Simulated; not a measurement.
# InAgTe2 (I-42d): spin-orbit coupling beyond the local functionals

Aim: the spin-orbit change of the gap of InAgTe2 (I-42d).

Program: an electronic-structure code. Level of theory: density functionals with and without spin-orbit coupling, plane waves, PAW. Results are calculated unless marked as measured.

**1. The structure**

It takes space group I-42d (No. 122, tetragonal). The conventional cell has a = 6.467 Å, b = 6.467 Å, c = 12.633 Å, α = 90.00°, β = 90.00°, γ = 90.00°. In has 4 Te at 2.74 Å nearest. Nearest to Ag lie 4 Te at 2.82 Å. Te has 2 In at 2.74 Å and 2 Ag at 2.82 Å nearest. Farther neighbours and most contacts between anions are not listed.

The cell and positions come from the Crystallography Open Database and are kept as given unless a step says otherwise. Spin-orbit coupling is left out unless a step names it.

**2. HSE06, 4×4×4 mesh**

This step: DFT, HSE06, plane waves, PAW; PAW set soft_1.

input.yaml reads:

```yaml
crystal:
  lattice:
    - [-3.2336, 3.2336, 6.31655]
    - [3.2336, -3.2336, 6.31655]
    - [3.2336, 3.2336, -6.31655]
  atoms:
    - { symbol: In, position: [0.5, 0.5, 0.0] }
    - { symbol: In, position: [0.25, 0.75, 0.5] }
    - { symbol: Ag, position: [0.0, 0.0, 0.0] }
    - { symbol: Ag, position: [0.75, 0.25, 0.5] }
    - { symbol: Te, position: [0.375, 0.3868, 0.5118] }
    - { symbol: Te, position: [0.6132, 0.125, 0.9882] }
    - { symbol: Te, position: [0.875, 0.8632, 0.4882] }
    - { symbol: Te, position: [0.1368, 0.625, 0.0118] }
kpoints:
  mp_grid: { grid: [4, 4, 4] }
  band_path:
    path:
      - [0.0, 0.0, 0.0]
      - [0.0, 0.0, 0.5]
      - [0.25, 0.25, 0.25]
      - [0.0, 0.5, 0.0]
      - [0.5, 0.5, -0.5]
      - [0.31551681, 0.68448319, -0.31551681]
      - [-0.31551681, 0.31551681, 0.31551681]
      - [-0.13103361, 0.13103361, 0.5]
    npoints: 1
hamiltonian:
  xc: hse06
  pseudopotentials: { kind: paw, paw: { folder: soft_1 } }
scf:
  occupations: { method: fixed }
  n_extra_bands: 6
output:
  eigenvalues: true
```

Started as:

```console
> dft run input.yaml --threads 3 --pin off --max-ram 92160MiB --backend cuda --events-out ev --progress --plain --runs-dir out --devices 1 --max-vram 13GiB
```

Numbers of over 12 decimals in the logs are rounded to 6 here.

The program printed:

```text
scf.n_extra_bands = 6 over 64 filled bands (N_el = 128.0): the run solves 70 bands
GPUs: using 1 of 1 available (devices: 1).
Engine: dft, x86_64-unknown-linux-gnu
Pseudopotentials: kind: paw
Pseudopotential: In, paw, valence charge 13, recommended cutoff 420 eV (normal), soft_1/In.paw
Pseudopotential: Ag, paw, valence charge 19, recommended cutoff 420 eV (normal), soft_1/Ag.paw
Pseudopotential: Te, paw, valence charge 16, recommended cutoff 420 eV (normal), soft_1/Te.paw
Functional definition: HSE06
  parameter a = 0.25
  parameter omega = 0.11/bohr
  exchange = pbe_x - a*pbe_x_sr(omega) + a*exact_x_sr(omega)
  correlation = pbe_c
davidson cushion auto → on  (no smearing: the cushion is to keep the highest requested band from converging to the state above it; pin scf.eigensolver.cushion to override)
device memory: the entry about to start is reckoned to put 4.6 GiB on a device that reports 18.6 GiB free (of which the cap on the GPU budget leaves the run 13.0 GiB)
GPU FFT provider: cuFFT
GPU libraries: cuBLAS 13.8.2, cuFFT 12.4.0, cuSOLVER 12.3.4
Crystal: 8 atoms, lattice volume = 264.188 Å³
Basis set: ecut = 420 eV, 5149 PW (Γ)
Bands: 70, of which v1, the nominal top of the filled ones, is band 64 counted from 1 (63 counted from 0)
Symmetry: 8 space group operations
Space group: I-42d (ITA 122), of the structure as read, at distance tolerance 6.4e-5 Å
k-points: 13 of 64 (time reversal used)
Non-local potential: In, projectors of the file, l = 0: 2, l = 1: 2, l = 2: 2, l = 3: 1
Non-local potential: Ag, projectors of the file, l = 0: 3, l = 1: 2, l = 2: 2, l = 3: 1
Non-local potential: Te, projectors of the file, l = 0: 2, l = 1: 2, l = 2: 2, l = 3: 1
PAW form: soft (Blöchl's): semilocal exchange-correlation on the pseudo side does not see the compensation charge
PAW frozen core: In, regenerated for the run's functional, and the local potential with it (the file was generated under x = pbe(κ = 0.804, μ = 0.219515), c = pbe(β = 0.066725))
PAW frozen core: Ag, regenerated for the run's functional, and the local potential with it (the file was generated under x = pbe(κ = 0.804, μ = 0.219515), c = pbe(β = 0.066725))
PAW frozen core: Te, regenerated for the run's functional, and the local potential with it (the file was generated under x = pbe(κ = 0.804, μ = 0.219515), c = pbe(β = 0.066725))
PAW one-centre angular grid: In, 590 points (default); XC on 64 Gauss nodes
PAW one-centre angular grid: Ag, 590 points (default); XC on 96 Gauss nodes
PAW one-centre angular grid: Te, 590 points (default); XC on 64 Gauss nodes
Initial density: superposition of atomic densities (chi_scale 0.1, normalization cell, long waves kept (reshape's long-wave potential 0.01 eV rms))
Initial wavefunctions: pseudopotential atomic-orbital guess
[...]
Frozen-core exchange: fock
SCF iter   1: F=—  HF=-54332.163916 eV  |F-HF|=—  |Δ(HF+E_count)|=         —  Δρ=6.95e-5  dr2=1.28e-5  ethr=6.46e-7  ⟨swp⟩=3.9  Hψ=2252  notcnv=0
preconditioner: auto → none  [insulator: Δε(μ)=1.279 eV  Ē_g=11.792 eV  n_scr=68 (ndim 8)  ℏωp=19.4 eV  f_vac=0.150]
SCF iter   2: F=—  HF=-54332.163915 eV  |F-HF|=—  |Δ(HF+E_count)|=   1.46e-6  Δρ=2.39e-5  dr2=1.65e-6  ethr=8.58e-9  ⟨swp⟩=4.2  Hψ=2587  notcnv=0
SCF iter   3: F=—  HF=-54332.163916 eV  |F-HF|=—  |Δ(HF+E_count)|=   1.48e-6  Δρ=7.15e-6  dr2=2.25e-7  ethr=1.07e-9  ⟨swp⟩=5.8  Hψ=2446  notcnv=0  defer=12
SCF iter   4: F=-54332.163916 eV  HF=-54332.163916 eV  |F-HF|=4.02e-8  |Δ(HF+E_count)|=   4.73e-8  Δρ=3.53e-6  dr2=4.78e-8  ethr=1.45e-10  ⟨swp⟩=3.9  Hψ=2618  notcnv=0
SCF 3 converged in 4 iterations: F = -54332.163916 eV  dr2 = 4.78e-8
hybrid outer 2: dexx = +2.525e-6 eV, tail = 1.99e-7 eV, Δε = 1.90e-3 eV (about 8.10e-5 eV left of the loop's levels)
the search or the solves at the SCF's close seem to have found levels that the self-consistency loop had missed (the run counts 1). By its estimate they hold under 1e-12 electrons; where the run keeps them, the occupations were computed again with them
device memory: the entry about to start is reckoned to put 1.6 GiB on a device that reports 51.0 GiB free (of which the cap on the GPU budget leaves the run 13.0 GiB)
NSCF: frozen V_eff on 8 k-points
hybrid SCF converged: 2 outer / 10 inner (+6 warm-up), last move |dexx| = 2.53e-6 eV, tail = 1.99e-7 eV
Stability not checked: this state was not tested for a lower state beside it, because the functional holds exact exchange (a hybrid, or Hartree-Fock), whose exchange loop this test does not read (fock_operator; see scf.lower_state_search)
Free energy (F): -54332.163917 eV
Frozen-core exchange: fock
Harris-Foulkes:  -54332.163917 eV  (|F-HF|=4.02e-8)
Internal energy: -54332.163917 eV  (E = F + TS)
E sigma→0 (E₀):  -54332.163917 eV
Fermi energy:    7.128817 eV
--- Per-component energies (eV) ---
  E_band       = -2292.657542
  E_kinetic    = 2067.589793
  E_local      = -16531.069602  (includes V_loc(G=0)·N_el)
  E_nonlocal   = 980.353945
  E_hartree    = 7817.091875
  E_xc         = -874.504727
  E_vxc        = -786.840648  (∫ρ·V_xc dr)
  E_exx        = -406.295603  (= α·E_x^exact, valence–valence)
  E_paw        = -34873.807082  (= ΣΔE_a)
  E_vpaw       = -2844.305436  (= ΣTr[D̂ρ^β])
  E_aug_tail   = 0.001385  (compensation charges beyond the density's cutoff)
  E_ewald      = -12510.665858
  E_core_change = -0.858042  (= ΣΔE_core)
  E_smearing   = -0.000000  (= −TS)
  E_closure    = 0.000000  (closes the sum)
  Σ components = -54332.163917   (vs F -54332.163917, Δ=-7.28e-12)
--- Band table (eV; the first three rows and the last of 13) ---
  k-point 0: bands = [... 60 lower, 5.1764, 7.0371, 7.0371, 7.1288, 8.4072, 10.0050, 10.2360, 11.5866, ... 2 higher]
  k-point 1: bands = [... 60 lower, 5.6027, 5.8001, 6.3585, 6.8519, 9.5792, 10.1997, 10.9670, 11.2329, ... 2 higher]
  k-point 2: bands = [... 60 lower, 6.2107, 6.2107, 6.5506, 6.5506, 9.2156, 9.2156, 11.0122, 11.0122, ... 2 higher]
  k-point 12: bands = [... 60 lower, 5.7435, 5.7435, 6.1140, 6.1140, 9.8105, 9.8105, 10.0566, 10.0566, ... 2 higher]
```

Elapsed: 80 s, on 1 × NVIDIA H100 80GB HBM3 (shared by 6 runs) with 3 threads of AMD EPYC 7R13 (Zen 3), shared host; peak memory 2.2 GiB; 2.3 min of CPU time.

The column dr2 measures how far the density is from self-consistency, as an energy; F and HF (Harris–Foulkes) agree once it is small.

Numbers from this step:

```yaml
gap: 1.278 eV
valence_top_at: Γ
conduction_bottom_at: Γ
least_direct_gap: 1.278 eV
exact_exchange_fraction: 0.25
```

The gap is direct, at Γ.

**3. HSE06+SOC, 4×4×4 mesh**

The many-body steps leave out spin-orbit coupling, so its effect is taken from a two-component run, with twice the bands.

This step: DFT, HSE06 with spin-orbit coupling, plane waves, PAW; PAW set soft_1.

input.yaml, as its differences from that of step 2:

```diff
@@ -29,7 +29,14 @@
   xc: hse06
-  pseudopotentials: { kind: paw, paw: { folder: soft_1 } }
+  pseudopotentials: { kind: paw_fr, paw: { folder: soft_1 } }
 scf:
-  occupations: { method: fixed }
-  n_extra_bands: 6
+  occupations: { method: fermi_dirac, width: 0.02 }
+  n_extra_bands: 12
+magnetization:
+  noncollinear: true
+  spin_orbit: true
 output:
   eigenvalues: true
+  write_density: true
+  write_potential: true
+  elf: true
+  volumetric_format: npy
```

The program printed:

```text
[...]
GPUs: using 1 of 1 available (devices: 1).
[...]
non-collinear run that drives no moment, with spin-orbit: no starting moment large enough to seed its density (crystal.atoms[].spin), no starting occupations that ask for one, no magnetisation constraint and no magnetic field, so the semilocal B_xc is pinned to zero
[...]
GPU FFT provider: cuFFT
GPU libraries: cuBLAS 13.8.2, cuFFT 12.4.0, cuSOLVER 12.3.4
Crystal: 8 atoms, lattice volume = 264.188 Å³
Basis set: ecut = 420 eV, 5149 PW (Γ)
Bands: 140, of which v1, the nominal top of the filled ones, is band 128 counted from 1 (127 counted from 0)
Symmetry: 8 space group operations + 8 with time reversal
[...]
k-points: 13 of 64 (time reversal used)
Projection manifold: j_resolved (fully-relativistic pseudo-atomic orbitals)
[...]
GPU buffer pool allocated for 157464 grid points (all kernels)
[...]
SCF iter   4: F=—  HF=-54318.625331 eV  |F-HF|=—  |Δ(HF+E_count)|=   2.88e-4  Δρ=9.55e-4  dr2=1.60e-3  dr2_m=0.00e0 (ungated)  ethr=1.39e-6  |M|=0.00e0 ∫|m|=0.00e0 μB  |m|>n=0.0e0 m-floor=0.0e0 τ_xc=0.0e0  β_m=0.57  ⟨swp⟩=6.3  Hψ=9869  notcnv=0  defer=14
eigensolver tolerance schedule: the retry pair's looser diagonalisation over-reported the residual by 0.11 of it (diagonalisation noise at 0.12 of the residual, at the tolerance the schedule requests for it); recorded, not acted on — ethr = c·dr2/N_el stays at c = 1.0e-1
SCF iter   5: F=—  HF=-54318.625440 eV  |F-HF|=—  |Δ(HF+E_count)|=   1.09e-4  Δρ=2.81e-4  dr2=2.63e-4  dr2_m=0.00e0 (ungated)  ethr=1.25e-6  |M|=0.00e0 ∫|m|=0.00e0 μB  |m|>n=0.0e0 m-floor=0.0e0 τ_xc=0.0e0  β_m=0.57  ⟨swp⟩=5.2  Hψ=4294  notcnv=0  defer=3
[...]
SCF iter   7: F=-54318.625453 eV  HF=-54318.625451 eV  |F-HF|=2.03e-6  |Δ(HF+E_count)|=   3.21e-6  Δρ=3.60e-5  dr2=2.14e-6  dr2_m=0.00e0 (ungated)  ethr=2.52e-8  |M|=0.00e0 ∫|m|=0.00e0 μB  |m|>n=0.0e0 m-floor=0.0e0 τ_xc=0.0e0  ⟨swp⟩=3.0  Hψ=4693  notcnv=0
SCF 1 stopped early in 7 iterations: F = -54318.625453 eV  dr2 = 2.14e-6
[...]
GPU FFT provider: cuFFT
GPU libraries: cuBLAS 13.8.2, cuFFT 12.4.0, cuSOLVER 12.3.4
Projection manifold: j_resolved (fully-relativistic pseudo-atomic orbitals)
[...]
GPU buffer pool allocated for 157464 grid points (all kernels)
[...]
Frozen-core exchange: fock
SCF iter   1: F=—  HF=-54317.955180 eV  |F-HF|=—  |Δ(HF+E_count)|=         —  Δρ=6.65e-3  dr2=1.42e-1  dr2_m=0.00e0 (ungated)  ethr=1.67e-8  |M|=0.00e0 ∫|m|=0.00e0 μB  |m|>n=0.0e0 m-floor=0.0e0 τ_xc=0.0e0  β_m=0.30  ⟨swp⟩=13.5  Hψ=11552  notcnv=0
[...]
SCF iter   6: F=-54317.953208 eV  HF=-54317.953217 eV  |F-HF|=8.40e-6  |Δ(HF+E_count)|=   2.63e-5  Δρ=4.90e-5  dr2=2.40e-5  dr2_m=0.00e0 (ungated)  ethr=1.67e-8  |M|=0.00e0 ∫|m|=0.00e0 μB  |m|>n=0.0e0 m-floor=0.0e0 τ_xc=0.0e0  ⟨swp⟩=4.0  Hψ=4888  notcnv=0
SCF 2 stopped early in 6 iterations: F = -54317.953208 eV  dr2 = 2.40e-5
[...]
hybrid outer 1: dexx = +4.161e-2 eV, tail = 1.86e-4 eV
GPU FFT provider: cuFFT
GPU libraries: cuBLAS 13.8.2, cuFFT 12.4.0, cuSOLVER 12.3.4
Projection manifold: j_resolved (fully-relativistic pseudo-atomic orbitals)
GPU buffer pool allocated for 157464 grid points (all kernels)
[...]
Frozen-core exchange: fock
SCF iter   1: F=—  HF=-54317.952776 eV  |F-HF|=—  |Δ(HF+E_count)|=         —  Δρ=9.92e-5  dr2=3.23e-5  dr2_m=0.00e0 (ungated)  ethr=7.25e-7  |M|=0.00e0 ∫|m|=0.00e0 μB  |m|>n=0.0e0 m-floor=0.0e0 τ_xc=0.0e0  β_m=0.30  ⟨swp⟩=7.2  Hψ=4390  notcnv=0
[...]
SCF iter   6: F=-54317.952769 eV  HF=-54317.952769 eV  |F-HF|=7.42e-10  |Δ(HF+E_count)|=   2.82e-8  Δρ=5.94e-7  dr2=7.99e-9  dr2_m=0.00e0 (ungated)  ethr=5.38e-12 (applied; sched 1.00e-12)  |M|=0.00e0 ∫|m|=0.00e0 μB  |m|>n=0.0e0 m-floor=0.0e0 τ_xc=0.0e0  ⟨swp⟩=2.6  Hψ=7677  notcnv=0
SCF 3 converged in 6 iterations: F = -54317.952769 eV  dr2 = 7.99e-9
[...]
NSCF: frozen V_eff on 8 k-points
[...]
Magnetization: |M| = 0.0000 μB,  M = (+0.0000, +0.0000, +0.0000) μB
Absolute magnetization: 0.0000 μB (∫|m|)
  site 0: m = (+0.0000, +0.0000, +0.0000) μB, |m| = 0.0000 μB  (R = 1.13 Å)
  site 1: m = (+0.0000, +0.0000, +0.0000) μB, |m| = 0.0000 μB  (R = 1.13 Å)
  site 2: m = (+0.0000, +0.0000, +0.0000) μB, |m| = 0.0000 μB  (R = 1.16 Å)
  site 3: m = (+0.0000, +0.0000, +0.0000) μB, |m| = 0.0000 μB  (R = 1.16 Å)
  site 4: m = (+0.0000, +0.0000, +0.0000) μB, |m| = 0.0000 μB  (R = 1.13 Å)
  site 5: m = (+0.0000, +0.0000, +0.0000) μB, |m| = 0.0000 μB  (R = 1.13 Å)
  site 6: m = (+0.0000, +0.0000, +0.0000) μB, |m| = 0.0000 μB  (R = 1.13 Å)
  site 7: m = (+0.0000, +0.0000, +0.0000) μB, |m| = 0.0000 μB  (R = 1.13 Å)
Free energy (F): -54317.952770 eV
Frozen-core exchange: fock
[...]
Internal energy: -54317.952770 eV  (E = F + TS)
E sigma→0 (E₀):  -54317.952770 eV
Fermi energy:    7.889239 eV
[...]
--- Band table (eV; the first three rows and the last of 13) ---
  k-point 0: bands = [... 124 lower, 7.3119, 7.3119, 7.3701, 7.3701, 8.4073, 8.4073, 10.0042, 10.0042, ... 8 higher]
  k-point 1: bands = [... 124 lower, 6.2281, 6.4025, 6.9157, 6.9203, 9.5057, 9.6470, 10.1661, 10.2235, ... 8 higher]
  k-point 2: bands = [... 124 lower, 6.5882, 6.5882, 6.6439, 6.6439, 9.1716, 9.1716, 9.2633, 9.2633, ... 8 higher]
  k-point 12: bands = [... 124 lower, 6.1788, 6.1788, 6.1788, 6.1788, 9.8142, 9.8142, 9.8142, 9.8142, ... 8 higher]
```

The job ended after 15 min (1 × NVIDIA H100 80GB HBM3 (shared by 6 runs) with 3 threads; peak memory 5 GiB).

Numbers from this step:

```yaml
gap: 1.037 eV
valence_top_at: Γ
conduction_bottom_at: Γ
least_direct_gap: 1.037 eV
exact_exchange_fraction: 0.25
```

The gap stands −0.24 eV against HSE06.

**4. Together**

Times are wall times on 1 × NVIDIA H100 80GB HBM3 (shared by 6 runs) with 3 threads of AMD EPYC 7R13 (Zen 3), shared host, good to a factor of about two.

```csv
level,gap (eV),with coupling (eV),change (eV),time,with coupling
HSE06,1.28,1.04,−0.24,80 s,15 min
```

**5. Summary of results**

```yaml
hse06: 1.28 eV
hse06_soc: 1.04 eV
```

**Reading.** Spin-orbit coupling changes the gap by −0.24 eV and the least direct gap by −0.24 eV.

[Paths, hosts, dates, memory and timing lines, banners, echoed tables and standing remarks are left out of the program output.]

[Logs are printed without paths, hosts, clocks, repeated set-up lines and the standing remarks that a program may print on its own settings, such as how far it seeks lower states.]

[Runs of the session that timed out or met a known fault of the program may be left out.]

[Cells called generated may have been cut or substituted from an entry of the Crystallography Open Database or the Materials Project.]

[Hosts, paths, dates, database ids (printed as entryN), source tags and the programs' standing remarks are cut or masked in the printed files.]
